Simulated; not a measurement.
# H_i (antibonding, by N) (−1) in a 72-atom cell of Ca3Al2N4 (C2/c)

How does the lattice of Ca3Al2N4 (C2/c) respond to H_i (antibonding, by N) at charge −1, and which states lie at the filling edge? The model is a cell of 72 host atoms with 1 H put in.

Program: an electronic-structure code. Level of theory: plane-wave PAW DFT, PBEsol; relaxation and single points of a defect supercell at fixed charge in a uniform background. Results are calculated unless marked as measured.

**1. Set-up**

The cell holds 73 atoms: 24 Ca, 16 Al, 32 N and 1 H. Its edges and angles: a = 9.866 Å, b = 11.675 Å, c = 13.328 Å, α = 45.9°, β = 60.2°, γ = 75.9°. It derives from Ca3Al2N4 (space group C2/c). Nearest the centre at fractional (0.416, 0.600, 0.370): H73 at 0.00 Å, N41 at 1.01 Å, Ca21 at 1.66 Å, Ca13 at 2.13 Å, Al25 at 2.33 Å, Ca3 at 2.66 Å, N69 at 2.67 Å, Al31 at 2.94 Å. The cell carries charge −1.

Structure file:

```xyz
73
Lattice="-0.1958 8.2069 5.4728 10.3059 0.0000 5.4863 10.5017 8.2069 0.0135" Properties=species:S:1:pos:R:3 pbc="T T T"
Ca    3.9488    2.9756    2.4898
Ca    9.1997    7.0790    2.4966
Ca    9.0039    7.0790    7.9693
Ca   14.2548   11.1825    7.9761
Ca    6.3571    5.2313    2.9965
Ca   11.6080    9.3348    3.0033
Ca   11.4122    9.3348    8.4760
Ca   16.6630   13.4382    8.4828
Ca   10.2570    3.2707    6.8545
Ca   15.5079    7.3741    6.8612
Ca    5.0061    7.3741    6.8477
Ca   10.2570   11.4776    6.8545
Ca   10.3549    4.9362    4.1181
Ca   15.6057    9.0397    4.1249
Ca    5.1040    9.0397    4.1113
Ca   10.3549   13.1431    4.1181
Ca    9.1018    1.1279    5.2329
Ca   14.3527    5.2313    5.2397
Ca    3.8510    5.2313    5.2262
Ca    9.1018    9.3348    5.2329
Ca   11.5101    7.0790    5.7397
Ca   16.7609   11.1825    5.7464
Ca    6.2592   11.1825    5.7329
Ca   11.5101   15.2860    5.7397
Al    8.1431    5.0799    5.9728
Al   13.3940    9.1833    5.9795
Al    2.8923    9.1833    5.9660
Al    8.1431   13.2868    5.9728
Al   12.4688    3.1270    4.9998
Al   17.7196    7.2305    5.0066
Al    7.2179    7.2305    4.9931
Al   12.4688   11.3339    4.9998
Al   12.3709    5.0799    7.7362
Al   17.6218    9.1833    7.7430
Al    7.1200    9.1833    7.7294
Al   12.3709   13.2868    7.7362
Al    8.2410    3.1270    3.2364
Al   13.4919    7.2305    3.2431
Al    2.9901    7.2305    3.2296
Al    8.2410   11.3339    3.2364
N     9.0375    6.7305    5.3780
N    14.2883   10.8339    5.3847
N     3.7866   10.8339    5.3712
N     9.0375   14.9374    5.3780
N     8.6196    3.4871    5.0544
N    13.8705    7.5906    5.0612
N     3.3687    7.5906    5.0477
N     8.6196   11.6940    5.0544
N     6.4215    2.6270    2.8515
N    11.6723    6.7305    2.8582
N    11.4765    6.7305    8.3310
N    16.7274   10.8339    8.3378
N     8.7175    4.7198    2.3181
N    13.9683    8.8233    2.3248
N    13.7726    8.8233    7.7976
N    19.0234   12.9267    7.8044
N     3.8845    5.5799    2.6348
N     9.1353    9.6834    2.6416
N     8.9396    9.6834    8.1143
N    14.1904   13.7868    8.1211
N     1.5885    3.4871    3.1682
N     6.8393    7.5906    3.1750
N     6.6435    7.5906    8.6477
N    11.8944   11.6940    8.6545
N    11.5744    1.4765    5.5946
N    16.8253    5.5799    5.6014
N     6.3236    5.5799    5.5878
N    11.5744    9.6834    5.5946
N    11.9923    4.7198    5.9181
N    17.2432    8.8233    5.9249
N     6.7414    8.8233    5.9114
N    11.9923   12.9267    5.9181
H     9.9864    6.4476    5.5756
```

The host's dielectric constants go in as inputs: principal values (5.47, 5.64, 5.68) for the electrons alone, principal values (16.13, 16.35, 22.68) with the ions, computed on the host (DFPT, PBEsol).

The cell's shortest repeat is 9.9 Å.

**2. Relaxing the atoms, PBEsol**

Each atom starts 0.05 Å or so off its site in a random direction. Forces are taken at one point at (¼, ¼, ¼). The cell holds 1 electron more than the neutral one, with a uniform background that keeps it neutral on the whole.

File qm1.relax/input.yaml:

```yaml
crystal:
  lattice:
    - [-0.19577325, 8.20690592, 5.47275331]
    - [10.30594619, 0.0, 5.48629118]
    - [10.50171944, 8.20690592, 0.01353787]
  atoms:
    - { symbol: Ca, position: [0.21604011, 0.2379503, 0.1465317] }
    - { symbol: Ca, position: [0.21604011, 0.2379503, 0.6465317] }
    - { symbol: Ca, position: [0.71604011, 0.7379503, 0.1465317] }
    - { symbol: Ca, position: [0.71604011, 0.7379503, 0.6465317] }
    - { symbol: Ca, position: [0.28395989, 0.2620497, 0.3534683] }
    - { symbol: Ca, position: [0.28395989, 0.2620497, 0.8534683] }
    - { symbol: Ca, position: [0.78395989, 0.7620497, 0.3534683] }
    - { symbol: Ca, position: [0.78395989, 0.7620497, 0.8534683] }
    - { symbol: Ca, position: [0.32426294, 0.92573706, 0.07426294] }
    - { symbol: Ca, position: [0.32426294, 0.92573706, 0.57426294] }
    - { symbol: Ca, position: [0.82426294, 0.42573706, 0.07426294] }
    - { symbol: Ca, position: [0.82426294, 0.42573706, 0.57426294] }
    - { symbol: Ca, position: [0.17573706, 0.57426294, 0.42573706] }
    - { symbol: Ca, position: [0.17573706, 0.57426294, 0.92573706] }
    - { symbol: Ca, position: [0.67573706, 0.07426294, 0.42573706] }
    - { symbol: Ca, position: [0.67573706, 0.07426294, 0.92573706] }
    - { symbol: Ca, position: [0.1034683, 0.8505221, 0.03395989] }
    - { symbol: Ca, position: [0.1034683, 0.8505221, 0.53395989] }
    - { symbol: Ca, position: [0.6034683, 0.3505221, 0.03395989] }
    - { symbol: Ca, position: [0.6034683, 0.3505221, 0.53395989] }
    - { symbol: Ca, position: [0.3965317, 0.6494779, 0.46604011] }
    - { symbol: Ca, position: [0.3965317, 0.6494779, 0.96604011] }
    - { symbol: Ca, position: [0.8965317, 0.1494779, 0.46604011] }
    - { symbol: Ca, position: [0.8965317, 0.1494779, 0.96604011] }
    - { symbol: Al, position: [0.45632748, 0.63306623, 0.16264998] }
    - { symbol: Al, position: [0.45632748, 0.63306623, 0.66264998] }
    - { symbol: Al, position: [0.95632748, 0.13306623, 0.16264998] }
    - { symbol: Al, position: [0.95632748, 0.13306623, 0.66264998] }
    - { symbol: Al, position: [0.04367252, 0.86693377, 0.33735002] }
    - { symbol: Al, position: [0.04367252, 0.86693377, 0.83735002] }
    - { symbol: Al, position: [0.54367252, 0.36693377, 0.33735002] }
    - { symbol: Al, position: [0.54367252, 0.36693377, 0.83735002] }
    - { symbol: Al, position: [0.41264998, 0.99795631, 0.20632748] }
    - { symbol: Al, position: [0.41264998, 0.99795631, 0.70632748] }
    - { symbol: Al, position: [0.91264998, 0.49795631, 0.20632748] }
    - { symbol: Al, position: [0.91264998, 0.49795631, 0.70632748] }
    - { symbol: Al, position: [0.08735002, 0.50204369, 0.29367252] }
    - { symbol: Al, position: [0.08735002, 0.50204369, 0.79367252] }
    - { symbol: Al, position: [0.58735002, 0.00204369, 0.29367252] }
    - { symbol: Al, position: [0.58735002, 0.00204369, 0.79367252] }
    - { symbol: "N", position: [0.46087693, 0.51962889, 0.35921945] }
    - { symbol: "N", position: [0.46087693, 0.51962889, 0.85921945] }
    - { symbol: "N", position: [0.96087693, 0.01962889, 0.35921945] }
    - { symbol: "N", position: [0.96087693, 0.01962889, 0.85921945] }
    - { symbol: "N", position: [0.25421628, 0.66727585, 0.17068213] }
    - { symbol: "N", position: [0.25421628, 0.66727585, 0.67068213] }
    - { symbol: "N", position: [0.75421628, 0.16727585, 0.17068213] }
    - { symbol: "N", position: [0.75421628, 0.16727585, 0.67068213] }
    - { symbol: "N", position: [0.10921945, 0.41027473, 0.21087693] }
    - { symbol: "N", position: [0.10921945, 0.41027473, 0.71087693] }
    - { symbol: "N", position: [0.60921945, 0.91027473, 0.21087693] }
    - { symbol: "N", position: [0.60921945, 0.91027473, 0.71087693] }
    - { symbol: "N", position: [0.07931787, 0.34217425, 0.49578372] }
    - { symbol: "N", position: [0.07931787, 0.34217425, 0.99578372] }
    - { symbol: "N", position: [0.57931787, 0.84217425, 0.49578372] }
    - { symbol: "N", position: [0.57931787, 0.84217425, 0.99578372] }
    - { symbol: "N", position: [0.39078055, 0.08972527, 0.28912307] }
    - { symbol: "N", position: [0.39078055, 0.08972527, 0.78912307] }
    - { symbol: "N", position: [0.89078055, 0.58972527, 0.28912307] }
    - { symbol: "N", position: [0.89078055, 0.58972527, 0.78912307] }
    - { symbol: "N", position: [0.42068213, 0.15782575, 0.00421628] }
    - { symbol: "N", position: [0.42068213, 0.15782575, 0.50421628] }
    - { symbol: "N", position: [0.92068213, 0.65782575, 0.00421628] }
    - { symbol: "N", position: [0.92068213, 0.65782575, 0.50421628] }
    - { symbol: "N", position: [0.03912307, 0.98037111, 0.14078055] }
    - { symbol: "N", position: [0.03912307, 0.98037111, 0.64078055] }
    - { symbol: "N", position: [0.53912307, 0.48037111, 0.14078055] }
    - { symbol: "N", position: [0.53912307, 0.48037111, 0.64078055] }
    - { symbol: "N", position: [0.24578372, 0.83272415, 0.32931787] }
    - { symbol: "N", position: [0.24578372, 0.83272415, 0.82931787] }
    - { symbol: "N", position: [0.74578372, 0.33272415, 0.32931787] }
    - { symbol: "N", position: [0.74578372, 0.33272415, 0.82931787] }
  supercell: [1, 1, 1]
  defects:
    - { interstitial: { symbol: H, position: [0.416075, 0.600323, 0.369555] } }
total_charge: -1
basis:
  ecutwfc: 420
  xc_grid: 2
hamiltonian:
  xc: pbesol
  pseudopotentials: { kind: paw, paw: { folder: soft_1 }, xc_functional: pbe }
kpoints:
  mp_grid: { grid: [1, 1, 1], shift: [0.25, 0.25, 0.25] }
scf:
  occupations: { method: fixed }
  max_iter: 100
output:
  forces: true
  charged_corrections:
    epsilon: [[5.63, 0.0, 0.04], [0.0, 5.68, 0.0], [0.04, 0.0, 5.48]]
    static_epsilon: [[16.38, 0.0, -0.46], [0.0, 16.13, 0.0], [-0.46, 0.0, 22.65]]
relax:
  f_tol: 0.02
  max_steps: 80
  random_displacement: { amplitude: 0.05, seed: 8477 }
checkpoint:
  write: "../qm1.relax.run"
  compress: false
  write_wavefunctions: true
  write_every: 100000
```

On the command line:

```
$ dft run input.yaml --threads 4 --pin off --max-ram 7536MiB --backend cpu --events-out ev --progress --plain --runs-dir out
```

Numbers of over 12 decimals in the logs are rounded to 6 here.

What it wrote:

```text
[... repeated set-up lines and file paths are left out, and long positions are rounded to six places ...]
Engine: dft, aarch64-unknown-linux-gnu
Pseudopotentials: kind: paw
Pseudopotential: Ca, paw, valence charge 10, recommended cutoff 420 eV (normal), soft_1/Ca.paw
Pseudopotential: Al, paw, valence charge 3, recommended cutoff 420 eV (normal), soft_1/Al.paw
Pseudopotential: N, paw, valence charge 5, recommended cutoff 420 eV (normal), soft_1/N.paw
Pseudopotential: H, paw, valence charge 1, recommended cutoff 420 eV (normal), soft_1/H.paw
Functional definition: PBEsol
  exchange = pbesol_x
  correlation = pbesol_c
Crystal: 73 atoms, lattice volume = 943.400 Å³
Basis set: ecut = 420 eV, 18479 PW (Γ), exchange–correlation on 144×160×180 points (8 copies of the dense FFT grid, shifted against one another)
Bands: 298, of which v1, the nominal top of the filled ones, is band 225 counted from 1 (224 counted from 0)
Symmetry: 1 space group operations
k-points: 1
Non-local potential: Ca, projectors of the file, l = 0: 3, l = 1: 2, l = 2: 2
Non-local potential: Al, projectors of the file, l = 0: 2, l = 1: 2, l = 2: 1
Non-local potential: N, projectors of the file, l = 0: 2, l = 1: 2, l = 2: 1
Non-local potential: H, projectors of the file, l = 0: 2, l = 1: 1
PAW form: soft (Blöchl's): semilocal exchange-correlation on the pseudo side does not see the compensation charge
PAW frozen core: Ca, regenerated for the run's functional, and the local potential with it (the file was generated under x = pbe(κ = 0.804, μ = 0.219515), c = pbe(β = 0.066725))
PAW frozen core: Al, regenerated for the run's functional, and the local potential with it (the file was generated under x = pbe(κ = 0.804, μ = 0.219515), c = pbe(β = 0.066725))
PAW frozen core: N, regenerated for the run's functional, and the local potential with it (the file was generated under x = pbe(κ = 0.804, μ = 0.219515), c = pbe(β = 0.066725))
PAW one-centre angular grid: Ca, 110 points (default); XC on 64 Gauss nodes
PAW one-centre angular grid: Al, 110 points (default); XC on 64 Gauss nodes
PAW one-centre angular grid: N, 110 points (default); XC on 64 Gauss nodes
PAW one-centre angular grid: H, 110 points (default); XC on 64 Gauss nodes
Initial density: superposition of atomic densities (chi_scale 0.1, normalization cell, long waves kept (reshape's long-wave potential 0.12 eV rms))
Initial wavefunctions: pseudopotential atomic-orbital guess
Functional: x = pbesol(κ = 0.804, μ = 0.123457), c = pbesol(β = 0.046)
SCF iter   1: F=—  HF=-63659.022539 eV  |F-HF|=—  |Δ(HF+E_count)|=         —  Δρ=5.75e-2  dr2=5.11e1  ethr=3.10e-3  ⟨swp⟩=6.0  Hψ=859  notcnv=0  defer=66
preconditioner: auto → Resta (q_TF=auto, 2.412 Å⁻¹)  ε∞=5.2  [insulator: Δε(μ)=0.060 eV  Ē_g=9.458 eV  n_scr=222 (ndim 8)  ℏωp=19.4 eV  f_vac=0.000  ε∞_Penn≈5.2]
SCF iter   2: F=—  HF=-63645.577609 eV  |F-HF|=—  |Δ(HF+E_count)|=    1.34e1  Δρ=3.26e-2  dr2=1.44e1  ethr=3.10e-3  ⟨swp⟩=3.0  Hψ=515  notcnv=0  defer=71
SCF iter   3: F=—  HF=-63642.648785 eV  |F-HF|=—  |Δ(HF+E_count)|=    2.93e0  Δρ=1.53e-2  dr2=5.61e0  ethr=3.10e-3  ⟨swp⟩=4.0  Hψ=761  notcnv=0  defer=69
SCF iter   4: F=—  HF=-63641.627600 eV  |F-HF|=—  |Δ(HF+E_count)|=    1.02e0  Δρ=6.55e-3  dr2=1.05e0  ethr=1.25e-3  ⟨swp⟩=4.0  Hψ=345  notcnv=0  defer=69
SCF iter   5: F=—  HF=-63641.506181 eV  |F-HF|=—  |Δ(HF+E_count)|=   1.21e-1  Δρ=7.72e-3  dr2=1.99e0  ethr=2.34e-4  ⟨swp⟩=4.0  Hψ=551  notcnv=0  defer=70
SCF iter   6: F=—  HF=-63641.427206 eV  |F-HF|=—  |Δ(HF+E_count)|=   7.90e-2  Δρ=1.87e-3  dr2=5.51e-2  ethr=2.34e-4  ⟨swp⟩=3.0  Hψ=238  notcnv=0  defer=71
SCF iter   7: F=—  HF=-63641.420501 eV  |F-HF|=—  |Δ(HF+E_count)|=   6.70e-3  Δρ=8.26e-4  dr2=9.78e-3  ethr=1.22e-5  ⟨swp⟩=3.0  Hψ=366  notcnv=0  defer=71
SCF iter   8: F=—  HF=-63641.419723 eV  |F-HF|=—  |Δ(HF+E_count)|=   7.79e-4  Δρ=4.86e-4  dr2=6.48e-3  ethr=2.17e-6  ⟨swp⟩=3.0  Hψ=502  notcnv=0  defer=71
SCF iter   9: F=—  HF=-63641.419538 eV  |F-HF|=—  |Δ(HF+E_count)|=   1.85e-4  Δρ=2.85e-4  dr2=2.74e-3  ethr=1.44e-6  ⟨swp⟩=2.0  Hψ=234  notcnv=0  defer=71
SCF iter  10: F=—  HF=-63641.419406 eV  |F-HF|=—  |Δ(HF+E_count)|=   1.32e-4  Δρ=1.11e-4  dr2=2.75e-4  ethr=6.08e-7  ⟨swp⟩=2.0  Hψ=404  notcnv=0  defer=71
SCF iter  11: F=—  HF=-63641.419388 eV  |F-HF|=—  |Δ(HF+E_count)|=   1.80e-5  Δρ=7.09e-5  dr2=1.38e-4  ethr=6.12e-8  ⟨swp⟩=2.0  Hψ=362  notcnv=0  defer=71
SCF iter  12: F=—  HF=-63641.419377 eV  |F-HF|=—  |Δ(HF+E_count)|=   1.11e-5  Δρ=2.24e-5  dr2=1.32e-5  ethr=3.06e-8  ⟨swp⟩=2.0  Hψ=330  notcnv=0  defer=71
SCF iter  13: F=-63641.419376 eV  HF=-63641.419376 eV  |F-HF|=4.73e-7  |Δ(HF+E_count)|=   7.93e-7  Δρ=7.60e-6  dr2=6.39e-7  ethr=2.22e-9  ⟨swp⟩=4.0  Hψ=729  notcnv=0
SCF 1 converged in 13 iterations: F = -63641.419376 eV  dr2 = 6.39e-7
  greatest PAW one-centre occupation: 0.995 electrons in one spin orbital (limit 2), on the Ca atom at site 14 (counted from 0), in its partial waves of l = 0
relax step   1: F+E_penalty+E_count = -63641.41937557 eV  Δ(F+E_penalty+E_count) = +0.000e0 eV  max|allowed force component| = 3.584e0 eV/Å  Δτ_max = 0.0000 Å  (13 SCF iters, dr2 threshold 1.00e-5 eV, accepted)
[...]
relax step  13: F+E_penalty+E_count = -63644.27824291 eV  Δ(F+E_penalty+E_count) = -3.480e-2 eV  max|allowed force component| = 7.040e-1 eV/Å  Δτ_max = 0.0840 Å  (6 SCF iters, dr2 threshold 3.41e-5 eV, accepted)
relax step  14: F+E_penalty+E_count = -63644.53676114 eV  Δ(F+E_penalty+E_count) = -2.585e-1 eV  max|allowed force component| = 1.709e0 eV/Å  Δτ_max = 0.1973 Å  (6 SCF iters, dr2 threshold 1.00e-4 eV, accepted)
relax step  15: F+E_penalty+E_count = -63645.05382180 eV  Δ(F+E_penalty+E_count) = -5.171e-1 eV  max|allowed force component| = 1.786e0 eV/Å  Δτ_max = 0.1995 Å  (5 SCF iters, dr2 threshold 1.00e-4 eV, accepted)
relax step  16: F+E_penalty+E_count = -63645.45335846 eV  Δ(F+E_penalty+E_count) = -3.995e-1 eV  max|allowed force component| = 1.383e0 eV/Å  Δτ_max = 0.1949 Å  (5 SCF iters, dr2 threshold 1.00e-4 eV, accepted)
relax step  17: F+E_penalty+E_count = -63645.75929875 eV  Δ(F+E_penalty+E_count) = -3.059e-1 eV  max|allowed force component| = 6.356e-1 eV/Å  Δτ_max = 0.1949 Å  (5 SCF iters, dr2 threshold 1.00e-4 eV, accepted)
relax step  18: F+E_penalty+E_count = -63645.94844204 eV  Δ(F+E_penalty+E_count) = -1.891e-1 eV  max|allowed force component| = 4.480e-1 eV/Å  Δτ_max = 0.1946 Å  (5 SCF iters, dr2 threshold 8.54e-5 eV, accepted)
relax step  19: F+E_penalty+E_count = -63646.10709712 eV  Δ(F+E_penalty+E_count) = -1.587e-1 eV  max|allowed force component| = 2.306e-1 eV/Å  Δτ_max = 0.2000 Å  (5 SCF iters, dr2 threshold 4.24e-5 eV, accepted)
relax step  20: F+E_penalty+E_count = -63646.17083862 eV  Δ(F+E_penalty+E_count) = -6.374e-2 eV  max|allowed force component| = 4.365e-2 eV/Å  Δτ_max = 0.1881 Å  (6 SCF iters, dr2 threshold 1.41e-5 eV, accepted)
[...]
relax step  21: F+E_penalty+E_count = -63646.17221160 eV  Δ(F+E_penalty+E_count) = -1.373e-3 eV  max|allowed force component| = 1.427e-2 eV/Å  Δτ_max = 0.0151 Å  (7 SCF iters, accepted)
NSCF: frozen V_eff on 1 k-points
the band table was solved once a step of the walk had ended and its energy, with any forces and stress, was formed, with the checks that follow a solve (1347 applications of the Hamiltonian). They found nothing against the state; [...]
SCF converged after 7 iterations
Free energy (F): -63646.172212 eV
Harris-Foulkes:  -63646.172212 eV  (|F-HF|=1.61e-9)
Internal energy: -63646.172212 eV  (E = F + TS)
E sigma→0 (E₀):  -63646.172212 eV
Fermi energy:    8.750277 eV
--- Per-component energies (eV) ---
  E_band       = -2078.228904
  E_kinetic    = 10701.231951
  E_local      = -20933.963315  (includes V_loc(G=0)·N_el)
  E_nonlocal   = 3473.639743
  E_hartree    = 6941.257131
  E_xc         = -5601.460758
  E_vxc        = -6766.019740  (∫ρ·V_xc dr)
  E_paw        = -31496.224566  (= ΣΔE_a)
  E_vpaw       = -2435.657476  (= ΣTr[D̂ρ^β])
  E_aug_tail   = 0.025845  (compensation charges beyond the density's cutoff)
  E_ewald      = -26734.734696
  E_core_change = 4.056454  (= ΣΔE_core)
  E_smearing   = -0.000000  (= −TS)
  E_closure    = 0.000000  (closes the sum)
  E_deformation_potential = -19.013427  (in the stress; not in F)
  Σ components = -63646.172212   (vs F -63646.172212, Δ=0.00e0)
--- Forces (eV/Å), atoms counted from 1 ---
  atom   1  Ca    -0.00256610     0.00087707    -0.00210604
  atom   2  Ca     0.00289853     0.00252735    -0.00380616
  atom   3  Ca    -0.00183545     0.00021456    -0.00325168
  [... 9 atoms left out ...]
  atom  13  Ca     0.00301488    -0.00083024    -0.00399101
  [... 6 atoms left out ...]
  atom  20  Ca    -0.00210364     0.00197287    -0.00458198
  atom  21  Ca     0.00157399     0.00952896    -0.00084215
  [... 3 atoms left out ...]
  atom  25  Al    -0.00842801    -0.00529461     0.00213903
  [... 5 atoms left out ...]
  atom  31  Al    -0.01035353     0.00895618    -0.00820528
  [... 9 atoms left out ...]
  atom  41  N     -0.00087154    -0.00151547     0.00533291
  [... 9 atoms left out ...]
  atom  51  N      0.00219244     0.00490731     0.00451750
  [... 17 atoms left out ...]
  atom  69  N     -0.00591068     0.00622122     0.00121270
  [... 3 atoms left out ...]
  atom  73  H      0.00523189    -0.00671180    -0.00195398
  max |Σ_I F_I| component: 1.37e-5 eV/Å
--- Charged-cell corrections in eV (Makov–Payne, q = -1.000 e, ε = [[16.380, 0.000, -0.460], [0.000, 16.130, 0.000], [-0.460, 0.000, 22.650]]) ---
  F (periodic)     = -63646.172212  (uncorrected; the corrections below are reported, never added to it)
  E_corr1          = +0.114574  (monopole, q²α_M/2ε̄L, of the cell on which ε is isotropic)
  F Makov-Payne    = -63646.057637  (F + E_corr1; no measured alignment; for a localised charge, not one spread in a band: unchecked)
  no potential alignment in this run, which stands beside a crystal: run the host's input off dft write-host-input, and read the two finished runs by dft place-levels (neither reads a slab, a wire or a sheet, whose cell leaves a vacuum)
--- Band table (eV) ---
  k-point 0: bands = ["-30.4527", "-30.4290", "-30.4263", "-30.4140", [... 290 left out ...] "14.9439", "14.9784", "14.9917", "15.0579"]
--- Relaxed structure (21 steps of the walk, 20 accepted, 0 SCFs on fresh bases) ---
  F+E_penalty+E_count = -63646.17221160 eV   max|allowed force component| = 1.427e-2 eV/Å
  atoms:
    - { symbol: Ca, position: [0.210193, 0.233721, 0.150436] }
    - { symbol: Ca, position: [0.218195, 0.242903, 0.641477] }
    - { symbol: Ca, position: [0.713090, 0.738427, 0.147890] }
    [... 9 atoms left out ...]
    - { symbol: Ca, position: [0.172416, 0.574181, 0.424316] }
    [... 6 atoms left out ...]
    - { symbol: Ca, position: [0.603032, 0.367299, 0.523357] }
    - { symbol: Ca, position: [0.395038, 0.647499, 0.464769] }
    [... 3 atoms left out ...]
    - { symbol: Al, position: [0.452663, 0.630394, 0.163705] }
    [... 5 atoms left out ...]
    - { symbol: Al, position: [0.538980, 0.363779, 0.338378] }
    [... 9 atoms left out ...]
    - { symbol: N, position: [0.440003, 0.506570, 0.366957] }
    [... 9 atoms left out ...]
    - { symbol: N, position: [0.612901, 0.931074, 0.193980] }
    [... 17 atoms left out ...]
    - { symbol: N, position: [0.242255, 0.833468, 0.328445] }
    [... 3 atoms left out ...]
    - { symbol: H, position: [0.624900, 0.621590, 0.378198] }
```

It took 3.2 min on 4 threads of Arm Neoverse V2, shared host; peak memory 1.9 GiB; 12 min of CPU time.

(Part 1 of 3 ends here.)

[Logs are printed without paths, hosts, clocks, repeated set-up lines and the standing remarks that a program may print on its own settings, such as how far it seeks lower states.]

[Hosts, paths, dates, database ids (printed as entryN), source tags and the programs' standing remarks are cut or masked in the printed files.]

[A defect's name tells the site on which it was built; relaxed atoms can leave that site.]

[For some hosts the program warned that the k-mesh of the response run may be too coarse for force constants and the static dielectric constant; such warnings are not shown here.]
